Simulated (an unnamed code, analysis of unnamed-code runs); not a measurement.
Computed results, one entry a study.

```json
{"subject": "A hop of Si in Rb2SiAs2 (Ibam), charge −4", "lattice_ang": [[0.0, 13.7285, 6.3715], [7.2248, 0.0, 6.3715], [7.2248, 13.7285, 0.0]], "atoms": [["Rb", 0.236, 0.2445, 0.9061], ["Rb", 0.4866, 0.4972, 0.1725], ["Rb", 0.6906, 0.7715, 0.4298], ["Rb", 0.9915, 0.0113, 0.6603], ["Rb", 0.9977, 0.9869, 0.3438], ["Rb", 0.2712, 0.1911, 0.6082], ["Rb", 0.5117, 0.491, 0.8368], ["Rb", 0.7444, 0.7364, 0.1136], ["Rb", 0.0927, 0.4198, 0.2492], ["Rb", 0.3552, 0.6791, 0.5234], ["Rb", 0.586, 0.9082, 0.7631], ["Rb", 0.8612, 0.1546, 0.9964], ["Rb", 0.1787, 0.8555, 0.9428], ["Rb", 0.4088, 0.0862, 0.2422], ["Rb", 0.6544, 0.3612, 0.4884], ["Rb", 0.919, 0.5921, 0.7391], ["Si", 0.1243, 0.6241, 0.3759], ["Si", 0.1254, 0.6257, 0.8746], ["Si", 0.6243, 0.124, 0.8757], ["Si", 0.8738, 0.3742, 0.1263], ["Si", 0.3744, 0.8742, 0.1258], ["Si", 0.6224, 0.1229, 0.3777], ["Si", 0.8742, 0.3739, 0.6258], ["As", 0.0378, 0.455, 0.8706], ["As", 0.285, 0.7134, 0.1198], ["As", 0.5575, 0.9934, 0.3297], ["As", 0.787, 0.213, 0.6183], ["As", 0.2135, 0.7848, 0.3822], ["As", 0.4927, 0.0577, 0.6201], ["As", 0.7134, 0.2866, 0.8814], ["As", 0.9546, 0.5384, 0.1371], ["As", 0.0774, 0.8687, 0.8108], ["As", 0.3672, 0.1297, 0.0378], ["As", 0.6179, 0.3856, 0.2915], ["As", 0.8683, 0.6301, 0.536], ["As", 0.1303, 0.3681, 0.4655], ["As", 0.3683, 0.5775, 0.7437], ["As", 0.6299, 0.8668, 0.9653], ["As", 0.8851, 0.1182, 0.2059]], "method": "plane-wave PAW DFT, PBEsol; relaxation of all atoms of a defect supercell at fixed charge in a uniform background (and 2 further levels or steps)", "program": "unnamed code", "settings_of_one_run": "cutoff 420 eV, 1×1×1 k-mesh, smearing width 0.01 eV, hop length ideal 3.18577 Å", "cost": "5 runs, 8.2 min in all on 4 threads of Intel Xeon Platinum 8375C at 2.90GHz (Ice Lake), shared host (the runs of this entry)", "notes": "The cell carries charge −4 in a uniform background. One k-point samples the zone, so gaps and level spacings can miss the band edges. Limits: sampling at the zone centre alone can move energies of charged and open-shell states by tenths of an eV or more in cells of this size.", "results": {"barrier_forward": "2.01 eV", "barrier_backward": "2.00 eV", "end_less_start": "0.00 eV", "hop_length": "3.15 Å", "band_iterations_as_the_log_counts_them": "18"}}
```

[Logs are printed without paths, hosts, clocks, repeated set-up lines and the standing remarks that a program may print on its own settings, such as how far it seeks lower states.]

[Hosts, paths, dates, database ids (printed as entryN), source tags and the programs' standing remarks are cut or masked in the printed files.]
